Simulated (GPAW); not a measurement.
## O K ELNES/XANES of FeHO2 (P2_1) from DFT

Aim: the near-edge shape at the O K edge of FeHO2 (P2_1), and what the core hole does to it.

Calculated with GPAW 26.7.0; X-ray absorption from dipole matrix elements to empty bands, plane-wave PAW LDA+U.

**1. The structure**

The structure is monoclinic, space group P2_1 (No. 4). Conventional cell: a = 3.054 Å, b = 3.932 Å, c = 6.338 Å, α = 90.00°, β = 103.94°, γ = 90.00°. Nearest to Fe lie 6 O at 1.99 to 2.08 Å. Nearest to O lie 2 H at 1.00 to 1.62 Å and 2 Fe at 2.01 to 2.02 Å. Nearest to O lie 4 Fe at 1.99 to 2.08 Å. H has 1 O at 1.00 Å nearest. Farther neighbours and most contacts between anions are not listed.

As a file:

```cif
data_structure
_symmetry_space_group_name_H-M 'P 1'
_symmetry_Int_Tables_number 1
_cell_length_a 3.0540
_cell_length_b 3.9319
_cell_length_c 6.3379
_cell_angle_alpha 90.000
_cell_angle_beta 103.936
_cell_angle_gamma 90.000
_cell_volume 73.86
loop_
_atom_site_label
_atom_site_type_symbol
_atom_site_fract_x
_atom_site_fract_y
_atom_site_fract_z
_atom_site_occupancy
Fe1 Fe 0.82306 0.25251 0.14514 1
Fe2 Fe 0.17694 0.75251 0.85486 1
O3 O 0.42932 0.25209 0.35896 1
O4 O 0.57068 0.75209 0.64104 1
O5 O 0.20823 0.25042 0.91600 1
O6 O 0.79177 0.75042 0.08400 1
H7 H 0.48230 0.05935 0.46552 1
H8 H 0.51770 0.55935 0.53448 1
```

**2. The field without a hole**

A plain self-consistent run shows whether there is a gap and which moments survive; both decide the set-up of the core-hole run.

Contents of scf.py:

```python
import numpy as np
from ase import Atoms
from ase.parallel import parprint, paropen
from gpaw import GPAW, PW, FermiDirac, Mixer, MixerDif, setup_paths
from gpaw.test import gen
setup_paths.insert(0, '.')
gen('O', name='nch1s', xcname='LDA', corehole=(1, 0, 0), write_xml=True)
from gpaw.mpi import world
world.barrier()

atoms = Atoms('Fe2O4H2',
    cell=[[3.05396815, 0, 0],
     [0, 3.93189052, 0],
     [-1.52634632, 0, 6.15132029]],
    scaled_positions=[[0.82305606, 0.25250515, 0.14513776],
     [0.17694394, 0.75250515, 0.85486224],
     [0.42932454, 0.2520876, 0.35895852],
     [0.57067546, 0.7520876, 0.64104148],
     [0.2082264, 0.25041639, 0.91600252],
     [0.7917736, 0.75041639, 0.08399748],
     [0.48230278, 0.05935386, 0.46552157],
     [0.51769722, 0.55935386, 0.53447843]],
    magmoms=[4.0, -4.0, 0.0, 0.0, 0.0, 0.0, 0.0, 0.0],
    pbc=True)
atoms.calc = calc = GPAW(legacy_gpaw=True, mode=PW(500, force_complex_dtype=True), xc='LDA', setups={'Fe': ':d,4', 2: 'nch1s'},
    kpts={'size': (6, 4, 3), 'gamma': True}, occupations=FermiDirac(0.05),
    charge=0, mixer=MixerDif(0.05, 8, 50), maxiter=150,
    convergence={'density': 0.0001, 'eigenstates': 1e-6}, txt='scf.txt')
energy = atoms.get_potential_energy() + calc.get_reference_energy()
ef = calc.get_fermi_level()
out = dict(energy=energy, fermi=ef, forces=atoms.get_forces().tolist(), magmoms=atoms.get_magnetic_moments().tolist())
parprint(f'all-electron energy {energy:.4f} eV, Fermi level {ef:.4f} eV')
ev = np.array([[calc.get_eigenvalues(k, s) for k in range(len(calc.get_ibz_k_points()))] for s in range(calc.get_number_of_spins())])
out['homo'], out['lumo'], out['counts'] = ev[ev < ef].max(), ev[ev > ef].min(), sorted(set((ev < ef).sum((0, 2)).tolist()))
out['filled'] = (ev[:, 0] < ef).sum(1).tolist()
import json
with paropen('out.json', 'w') as f:
    json.dump(out, f)
```

On the command line:

```
$ OMP_NUM_THREADS=1 mpirun -n 4 gpaw python scf.py
```

Numbers of over 12 decimals in the logs are rounded to 6 here.

What it wrote:

```text
Input parameters:
  convergence: {density: 0.0001,
                eigenstates: 1e-06}
  kpts: {gamma: True,
         size: (6, 4, 3)}
  maxiter: 150
  mixer: {backend: pulay,
          beta: 0.05,
          method: difference,
          nmaxold: 8,
          weight: 50}
  mode: {ecut: 500.0,
         force_complex_dtype: True,
         name: pw}
  occupations: {fixmagmom: False,
                name: fermi-dirac,
                width: 0.05}
  setups: {2: nch1s,
           Fe: :d,4}

Initialize ...

[... PAW data sets ...]

Reference energy: -77251.768931  # eV

Spin-polarized calculation.
Initial magnetic moment: 0.000000

[... convergence settings ...]
Symmetries present (total): 1
  [... symmetry matrices ...]

72 k-points: 6 x 4 x 3 Monkhorst-Pack grid + [1/12,1/8,0.000000]
38 k-points in the irreducible part of the Brillouin zone
       k-points in crystal coordinates                weights
   0:     0.00000000    0.00000000    0.00000000          1/72
   1:     0.00000000    0.00000000    0.33333333          2/72
   2:     0.00000000    0.25000000   -0.33333333          2/72
   3:     0.00000000    0.25000000    0.00000000          2/72
   4:     0.00000000    0.25000000    0.33333333          2/72
   5:     0.00000000    0.50000000    0.00000000          1/72
   6:     0.00000000    0.50000000    0.33333333          2/72
   7:     0.16666667   -0.25000000   -0.33333333          2/72
   8:     0.16666667   -0.25000000    0.00000000          2/72
   9:     0.16666667   -0.25000000    0.33333333          2/72
          ...
  37:     0.50000000    0.50000000    0.33333333          2/72

Wave functions: Plane wave expansion
  Cutoff energy: 500.000 eV
  Number of coefficients (min, max): 1852, 1906
  Pulay-stress correction: 0.000000 eV/Ang^3 (de/decut=0.000000)
  Using FFTW library
  Wavefunction extrapolation:
    Improved wavefunction reuse through dual PAW basis

Occupation numbers: Fermi-Dirac:
  width: 0.0500  # eV

Eigensolver
   Davidson(niter=2)

Densities:
  Coarse grid: 16*21*35 grid
  Fine grid: 32*42*70 grid
  Total Charge: 0.000000

Density mixing:
  Method: difference
  Backend: pulay
  Linear mixing parameter: 0.05
  old densities: 8
  Width of damping distribution: 1.1
  Damping of long wavelength oscillations: 50

[... Hamiltonian set-up ...]
Number of atoms: 8
Number of atomic orbitals: 36
Number of bands in calculation: 30
Number of valence electrons: 42
Bands to converge: occupied

... initialized

Initializing position-dependent things.

Density initialized from atomic densities
Creating initial wave functions:
  30 bands from LCAO basis set

         Fe
       O
            O
            H

           H
               Fe

Atomic positions and initial magnetic moments

Positions:
   0 Fe     2.292057    0.992823    0.892789    ( 0.0000,  0.0000,  4.0000)
   1 Fe    -0.764435    2.958768    5.258531    ( 0.0000,  0.0000, -4.0000)
   2 O      0.763248    0.991181    2.208069    ( 0.0000,  0.0000,  0.0000)
   3 O      0.764373    2.957126    3.943251    ( 0.0000,  0.0000,  0.0000)
   4 O     -0.762220    0.984610    5.634625    ( 0.0000,  0.0000,  0.0000)
   5 O      2.289842    2.950555    0.516695    ( 0.0000,  0.0000,  0.0000)
   6 H      0.762390    0.233373    2.863572    ( 0.0000,  0.0000,  0.0000)
   7 H      0.765232    2.199318    3.287748    ( 0.0000,  0.0000,  0.0000)

Unit cell:
           periodic     x           y           z      points  spacing
  1. axis:    yes    3.053968    0.000000    0.000000    16     0.1853
  2. axis:    yes    0.000000    3.931891    0.000000    21     0.1872
  3. axis:    yes   -1.526346    0.000000    6.151320    35     0.1758

  Lengths:   3.053968   3.931891   6.337860
  Angles:   90.000000 103.935527  90.000000

Effective grid spacing dv^(1/3) = 0.1845

iter:   1   -61.669907                   +0.0000
iter:   2   -60.544411   -0.80  -0.87    +0.0000
iter:   3   -56.171865   -0.32  -0.91    +0.0000
iter:   4   -56.547698   -1.54  -1.31    +0.0000
iter:   5   -56.461517   -2.07  -1.18    +0.0000
iter:   6   -55.958780   -1.17  -1.35    -0.0000
iter:   7   -55.868662   -1.97  -1.84    +0.0000
iter:   8   -55.956092   -2.58  -2.19    -0.0000
iter:   9   -55.998025   -2.65  -2.41    -0.0000
iter:  10   -56.000766   -3.23  -2.62    -0.0000
iter:  11   -56.009825c  -2.99  -2.62    +0.0000
iter:  12   -56.006291c  -4.32  -2.44    -0.0000
iter:  13   -55.999763c  -3.33  -2.50    +0.0000
iter:  14   -55.998183c  -3.64  -2.70    +0.0000
iter:  15   -55.999258c  -4.16  -3.21    +0.0000
iter:  16   -55.998489c  -4.91  -2.92    +0.0000
iter:  17   -55.999556c  -4.64  -2.83    +0.0000
iter:  18   -55.999506c  -5.48  -2.99    +0.0000
iter:  19   -55.998931c  -5.12  -3.01    -0.0000
iter:  20   -55.998960c  -6.24c -3.21    +0.0000
iter:  21   -55.998949c  -6.28c -3.19    +0.0000
iter:  22   -55.998661c  -5.14  -3.24    -0.0000
iter:  23   -55.998647c  -6.07c -3.54    -0.0000
iter:  24   -55.998607c  -6.13c -3.59    -0.0000
iter:  25   -55.998615c  -5.96  -3.54    -0.0000
iter:  26   -55.998626c  -6.24c -3.93    +0.0000
iter:  27   -55.998618c  -6.62c -3.89    +0.0000
iter:  28   -55.998611c  -6.22c -3.99    +0.0000
iter:  29   -55.998611c  -7.14c -4.38c   +0.0000

Converged after 29 iterations.

Dipole moment: (0.000000, -1.005240, 0.000001) |e|*Ang

Total magnetic moment: (0.000000, 0.000000, 0.000000)
Local magnetic moments:
   0 Fe ( 0.000000,  0.000000,  4.183677)
   1 Fe ( 0.000000,  0.000000, -4.183675)
   2 O  ( 0.000000,  0.000000,  0.117257)
   3 O  ( 0.000000,  0.000000, -0.117258)
   4 O  ( 0.000000,  0.000000, -0.007750)
   5 O  ( 0.000000,  0.000000,  0.007749)
   6 H  ( 0.000000,  0.000000,  0.003106)
   7 H  ( 0.000000,  0.000000, -0.003106)

Energy contributions relative to reference atoms: (reference = -77251.768931)

Kinetic:        +50.125287
Potential:      -46.091502
External:        +0.000000
XC:             -60.247787
Entropy (-ST):   -0.000000
Local:           +0.215391
SIC:             +0.000000
--------------------------
Free energy:    -55.998611
Extrapolated:   -55.998611

Spin contamination: 4.589620 electrons
Showing only first 2 kpts
                      Up                     Down
 Kpt  Band  Eigenvalues  Occupancy  Eigenvalues  Occupancy
  0    19      2.51580    1.00000      2.51579    1.00000
  0    20      3.57861    1.00000      3.57862    1.00000
  0    21      5.42487    0.00000      5.42487    0.00000
  0    22      5.59689    0.00000      5.59689    0.00000

  1    19      2.57291    1.00000      2.57292    1.00000
  1    20      3.54749    1.00000      3.54750    1.00000
  1    21      5.42269    0.00000      5.42269    0.00000
  1    22      5.59694    0.00000      5.59694    0.00000

Fermi level: 4.66764

Gap: 1.402 eV
Transition (v -> c):
  (s=1, k=37, n=20, [0.50, 0.50, 0.33]) -> (s=1, k=5, n=21, [0.00, 0.50, 0.00])
Direct/indirect transitions are different
Direct gap: 1.740 eV
Transition at: (s=1, k=5, n=20, [0.00, 0.50, 0.00])

Forces in eV/Ang:
  0 Fe   -0.01372   -0.01640    0.10003
  1 Fe    0.01372   -0.01624   -0.10000
  2 O     0.00959    0.63628   -0.55914
  3 O    -0.00959    0.65285    0.55907
  4 O    -0.00530    0.00064    0.33791
  5 O     0.00530    0.01110   -0.33792
  6 H     0.00346   -0.63518    0.53768
  7 H    -0.00346   -0.63503   -0.53761
Scalar-relativistic atomic LDA calculation for O (Oxygen, Z=8)
Core hole in 1s state (1s occupation: 2.0)
300 radial gridpoints.
|------------------------------------------------|
|------------------------------------------------|
[... the atom generator's iteration count ...]

Energy contributions:
-------------------------
Kinetic:      +74.266897
XC:            -7.772280
Potential:   -141.018865
-------------------------
Total:        -74.524248

state      eigenvalue         ekin         rmax
-----------------------------------------------
1s^2.0 :   -18.772897    28.821965        0.130
2s^2.0 :    -0.872866     3.204810        0.874
2p^4.0 :    -0.337925     2.553337        0.813
-----------------------------------------------
(units: Bohr and Hartree)

Generating PAW setup
Kinetic energy of the core from tauc = 57.689706
Cutoffs:
rc(s)=1.300
rc(p)=1.130
rc(d)=1.170
rc(vbar)=1.300
rc(comp)=1.260
rc(nct)=1.300

Kinetic energy of the core states: 57.643930
Charge: 0.0
Core electrons: 2.0
Valence electrons: 6.0
Pseudo-core charge: 0.000776
Shape function alpha=6.299
Pseudo-electron charge 5.666261
state    eigenvalue         norm
--------------------------------
2s(2) :    -0.872866     1.079797
*s    :     0.127134
2p(4) :    -0.337925     0.876472
*p    :     0.662075
*d    :     0.000000
--------------------------------

Diagonalizing with gridspacing h=0.050

state   all-electron     PAW
-------------------------------
2s:      -0.872866    -0.873954
2p:      -0.337925    -0.341740
*d:                    0.050276
*f:                    0.077289
-------------------------------
all-electron energy -77307.7675 eV, Fermi level 4.6676 eV
```

Elapsed: 34 s, on 4 MPI ranks of Intel Xeon Platinum 8375C at 2.90GHz (Ice Lake), shared host; peak memory 0.26 GiB.

The mesh shows a gap of 1.40 eV, so the hole is first treated in a charged cell, without the excited electron.

Site moments (μB): 4.18, -4.18, 0.12, -0.12, -0.01, 0.01, 0.00, 0.00.

**3. Spectrum without a core hole, O atom 3**

Without a hole the spectrum is the empty density of states of the right symmetry on the absorber, weighted by matrix elements. It needs only the small cell and serves as the baseline. The data set with a hole of occupation 0 only carries the core orbital.

The absorber has 1 H at 1.00 Å, 1 H at 1.62 Å and 2 Fe at 2.01 Å (distorted tetrahedral, site symmetry 1).

Contents of xas.py:

```python
import numpy as np
from ase import Atoms
from ase.parallel import parprint, paropen
from gpaw import GPAW, PW, FermiDirac, Mixer, MixerDif, setup_paths
from gpaw.test import gen
setup_paths.insert(0, '.')
gen('O', name='nch1s', xcname='LDA', corehole=(1, 0, 0), write_xml=True)
from gpaw.mpi import world
world.barrier()

atoms = Atoms('Fe2O4H2',
    cell=[[3.05396815, 0, 0],
     [0, 3.93189052, 0],
     [-1.52634632, 0, 6.15132029]],
    scaled_positions=[[0.82305606, 0.25250515, 0.14513776],
     [0.17694394, 0.75250515, 0.85486224],
     [0.42932454, 0.2520876, 0.35895852],
     [0.57067546, 0.7520876, 0.64104148],
     [0.2082264, 0.25041639, 0.91600252],
     [0.7917736, 0.75041639, 0.08399748],
     [0.48230278, 0.05935386, 0.46552157],
     [0.51769722, 0.55935386, 0.53447843]],
    magmoms=[4.0, -4.0, 0.0, 0.0, 0.0, 0.0, 0.0, 0.0],
    pbc=True)
atoms.calc = calc = GPAW(legacy_gpaw=True, mode=PW(500, force_complex_dtype=True), xc='LDA', setups={'Fe': ':d,4', 2: 'nch1s'},
    kpts={'size': (6, 4, 3), 'gamma': True}, occupations=FermiDirac(0.02),
    charge=0, mixer=MixerDif(0.05, 8, 50), maxiter=150,
    convergence={'density': 0.0001, 'eigenstates': 1e-6}, txt='scf.txt')
energy = atoms.get_potential_energy() + calc.get_reference_energy()
ef = calc.get_fermi_level()
out = dict(energy=energy, fermi=ef, forces=atoms.get_forces().tolist(), magmoms=atoms.get_magnetic_moments().tolist())
parprint(f'all-electron energy {energy:.4f} eV, Fermi level {ef:.4f} eV')
ev = np.array([[calc.get_eigenvalues(k, s) for k in range(len(calc.get_ibz_k_points()))] for s in range(calc.get_number_of_spins())])
out['homo'], out['lumo'], out['counts'] = ev[ev < ef].max(), ev[ev > ef].min(), sorted(set((ev < ef).sum((0, 2)).tolist()))
out['filled'] = (ev[:, 0] < ef).sum(1).tolist()

from ase.units import Ha
from gpaw.xas import dipole_matrix_elements
nb = int(calc.get_number_of_electrons() / 2) + 57
top, nb = nb, nb + 8 + nb // 12
nscf = calc.fixed_density(kpts={'size': (5, 4, 3), 'gamma': True}, nbands=nb,
    convergence={'bands': top, 'eigenstates': 5e-3}, maxiter=60, txt='nscf.txt')
cell = atoms.cell.array
ops = [cell.T @ U.T @ np.linalg.inv(cell.T) for U in nscf.wfs.kd.symmetry.op_scc]
filled = [21, 21]  # bands filled in the ground state, by spin
E = np.arange(-25, 34, 0.1)
fwhm = np.interp(E, [4, 25], [0.9, 3.5])
Y, X, zero, highest = 0, 0, 1e9, 1e9
for spin in range(nscf.get_number_of_spins()):
    wfs = nscf.wfs
    mine = wfs.bd.get_slice()  # this rank's bands
    A = dipole_matrix_elements(wfs.setups[2])
    eps = np.zeros((wfs.kd.nibzkpts, nb))
    d = np.zeros((3, A.shape[1], wfs.kd.nibzkpts, nb), complex)
    for kpt in wfs.kpt_u:
        if kpt.s == spin and 2 in kpt.P_ani:
            eps[kpt.k, mine] = kpt.eps_n * Ha
            d[:, :, kpt.k, mine] = (kpt.weight * wfs.nspins / 2) ** 0.5 * np.inner(A, kpt.P_ani[2])
    world.sum(eps)
    world.sum(d)
    T = np.einsum('amkn,bmkn->abkn', d, d.conj()).real
    T = sum(np.einsum('ai,ijkn,bj->abkn', R, T, R) for R in ops) / len(ops)
    empty = np.ones_like(eps, bool) & (np.arange(nb) >= filled[spin])
    zero, highest = min(zero, eps[empty].min()), min(highest, eps[:, top - 1].min())
    lines = [(eps, T, empty)] if spin == 0 else lines + [(eps, T, empty)]
for eps, T, empty in lines:
    f = np.einsum('aakn->akn', T).reshape(3, -1)
    x = eps.ravel() - zero
    w = np.interp(x, E, fwhm) / 2.35482
    g = np.exp(-0.5 * ((E[:, None] - x) / w) ** 2) / (w * (2 * np.pi) ** 0.5)
    Y = Y + (f * empty.ravel()) @ g.T
    X = X + (f * ~empty.ravel()) @ g.T
out.update(E=E.round(2).tolist(), xas=Y.tolist(), xes=X.tolist(), zero=zero, valid=highest - zero, nk=len(eps), nb=nb)
for i in range(0, len(E), 10):
    parprint(f'{E[i]:7.2f}', *(f'{v:10.3e}' for v in Y[:, i]))
import json
with paropen('out.json', 'w') as f:
    json.dump(out, f)
```

On the command line:

```
$ OMP_NUM_THREADS=1 mpirun -n 4 gpaw python xas.py
```

What it wrote:

```text
Input parameters:
  convergence: {density: 0.0001,
                eigenstates: 1e-06}
  kpts: {gamma: True,
         size: (6, 4, 3)}
  maxiter: 150
  mixer: {backend: pulay,
          beta: 0.05,
          method: difference,
          nmaxold: 8,
          weight: 50}
  mode: {ecut: 500.0,
         force_complex_dtype: True,
         name: pw}
  occupations: {fixmagmom: False,
                name: fermi-dirac,
[...]
2s:      -0.872866    -0.873954
2p:      -0.337925    -0.341740
*d:                    0.050276
*f:                    0.077289
-------------------------------
all-electron energy -77307.7676 eV, Fermi level 4.4665 eV
 -25.00 2.599e-252 3.493e-252 2.481e-252
 -24.00 1.555e-242 2.072e-242 1.446e-242
 -23.00 5.922e-233 7.816e-233 5.365e-233
 -22.00 1.437e-223 1.876e-223 1.266e-223
[...]
32.00  2.166e-04  1.838e-04  1.377e-04
  33.00  2.104e-04  1.984e-04  1.374e-04
[key lines of the parts left out:]
Converged after 27 iterations.
Dipole moment: (-0.000004, -1.005272, 0.000009) |e|*Ang
Free energy:    -55.998628
Fermi level: 4.46649
```

Run time: 52 s. Hardware: 4 MPI ranks; peak memory 0.37 GiB.

The O K spectrum, O atom 3, no core hole (energy from the lowest empty level; intensity scaled to a mean of 1 over the first 20 eV; polarised curves are means over the symmetry-equivalent atoms):

| E (eV) | isotropic | ε ∥ x | ε ∥ y | ε ∥ z |
| --- | --- | --- | --- | --- |
| -2.00 | 0.00 | 0.00 | 0.00 | 0.00 |
| -1.25 | 0.00 | 0.00 | 0.00 | 0.00 |
| -0.50 | 0.04 | 0.01 | 0.06 | 0.04 |
| 0.25 | 0.49 | 0.30 | 0.77 | 0.41 |
| 1.00 | 0.72 | 0.79 | 0.62 | 0.76 |
| 1.75 | 1.05 | 1.91 | 0.19 | 1.05 |
| 2.50 | 0.25 | 0.47 | 0.05 | 0.24 |
| 3.25 | 0.03 | 0.03 | 0.02 | 0.05 |
| 4.00 | 0.15 | 0.19 | 0.15 | 0.12 |
| 4.75 | 0.29 | 0.39 | 0.29 | 0.20 |
| 5.50 | 0.45 | 0.49 | 0.37 | 0.47 |
| 6.25 | 0.86 | 1.06 | 0.86 | 0.67 |
| 7.00 | 1.12 | 1.46 | 1.02 | 0.87 |
| 7.75 | 1.06 | 1.50 | 0.86 | 0.81 |
| 8.50 | 1.27 | 1.80 | 1.16 | 0.85 |
| 9.25 | 1.64 | 1.92 | 1.52 | 1.50 |
| 10.00 | 2.19 | 1.98 | 2.23 | 2.34 |
| 10.75 | 2.52 | 1.81 | 2.96 | 2.78 |
| 11.50 | 2.56 | 1.44 | 3.18 | 3.06 |
| 12.25 | 2.24 | 1.09 | 2.66 | 2.96 |
| 13.00 | 1.69 | 0.84 | 1.88 | 2.34 |
| 13.75 | 1.23 | 0.63 | 1.40 | 1.67 |
| 14.50 | 0.95 | 0.55 | 1.11 | 1.19 |
| 15.25 | 0.79 | 0.65 | 0.85 | 0.88 |
| 16.00 | 0.69 | 0.80 | 0.59 | 0.66 |
| 16.75 | 0.59 | 0.87 | 0.40 | 0.50 |
| 17.50 | 0.51 | 0.80 | 0.32 | 0.42 |
| 18.25 | 0.46 | 0.64 | 0.33 | 0.41 |
| 19.00 | 0.45 | 0.49 | 0.42 | 0.44 |
| 19.75 | 0.46 | 0.39 | 0.53 | 0.47 |
| 20.50 | 0.48 | 0.36 | 0.62 | 0.47 |
| 21.25 | 0.50 | 0.39 | 0.63 | 0.48 |
| 22.00 | 0.52 | 0.47 | 0.60 | 0.50 |
| 22.75 | 0.54 | 0.56 | 0.56 | 0.51 |
| 23.50 | 0.55 | 0.62 | 0.53 | 0.51 |
| 24.25 | 0.55 | 0.65 | 0.50 | 0.49 |
| 25.00 | 0.53 | 0.65 | 0.48 | 0.46 |
| 25.75 | 0.51 | 0.64 | 0.45 | 0.44 |
| 26.50 | 0.50 | 0.63 | 0.43 | 0.43 |
| 27.25 | 0.50 | 0.64 | 0.44 | 0.43 |
| 28.00 | 0.53 | 0.68 | 0.46 | 0.46 |
| 28.75 | 0.60 | 0.77 | 0.53 | 0.51 |
| 29.50 | 0.70 | 0.89 | 0.63 | 0.58 |
| 30.25 | 0.82 | 1.03 | 0.76 | 0.67 |
| 31.00 | 0.92 | 1.14 | 0.89 | 0.74 |
| 31.75 | 0.99 | 1.21 | 1.00 | 0.77 |

Main maxima below 24 eV (height): 1.6 eV (1.08), 7.0 eV (1.12), 11.2 eV (2.58) and 23.7 eV (0.55). A K edge sees empty p states; the first features are O p mixed into the empty d states of the Fe neighbours, and the broad ones above probably into the cations' higher empty bands.

The same matrix elements for filled bands give the O K emission of O atom 3 (ground-state approximation; energy from the lowest empty level, largest value 1):

| E (eV) | emission |
| --- | --- |
| -24.00 | 0.00 |
| -23.25 | 0.00 |
| -22.50 | 0.00 |
| -21.75 | 0.00 |
| -21.00 | 0.01 |
| -20.25 | 0.01 |
| -19.50 | 0.01 |
| -18.75 | 0.00 |
| -18.00 | 0.00 |
| -17.25 | 0.00 |
| -16.50 | 0.00 |
| -15.75 | 0.00 |
| -15.00 | 0.00 |
| -14.25 | 0.00 |
| -13.50 | 0.00 |
| -12.75 | 0.00 |
| -12.00 | 0.00 |
| -11.25 | 0.00 |
| -10.50 | 0.01 |
| -9.75 | 0.17 |
| -9.00 | 0.36 |
| -8.25 | 0.41 |
| -7.50 | 0.45 |
| -6.75 | 0.23 |
| -6.00 | 0.35 |
| -5.25 | 0.74 |
| -4.50 | 0.80 |
| -3.75 | 1.00 |
| -3.00 | 0.72 |
| -2.25 | 0.37 |
| -1.50 | 0.07 |
| -0.75 | 0.00 |
| 0.00 | 0.00 |
| 0.75 | 0.00 |
| 1.50 | 0.00 |
| 2.25 | 0.00 |
| 3.00 | 0.00 |

Emission maxima: -7.8 eV (0.51) and -3.8 eV (1.00).

(Continued in part 2 of 4.)

[Banner, clock and machine lines of the logs are left out without a mark of their own.]

[Logs are printed without paths, hosts, clocks, repeated set-up lines and the standing remarks that a program may print on its own settings, such as how far it seeks lower states.]

[Hosts, paths, dates, database ids (printed as entryN), source tags and the programs' standing remarks are cut or masked in the printed files.]

[Lists of maxima count a maximum above −3 eV only where it reaches 4 % of the highest in the window and stands out from its surroundings by 2 % of it (1.5 % where it reaches 55 %); shoulders and weaker maxima are passed over, and of the rest the first, up to two pre-edge ones and the few strongest are named.]
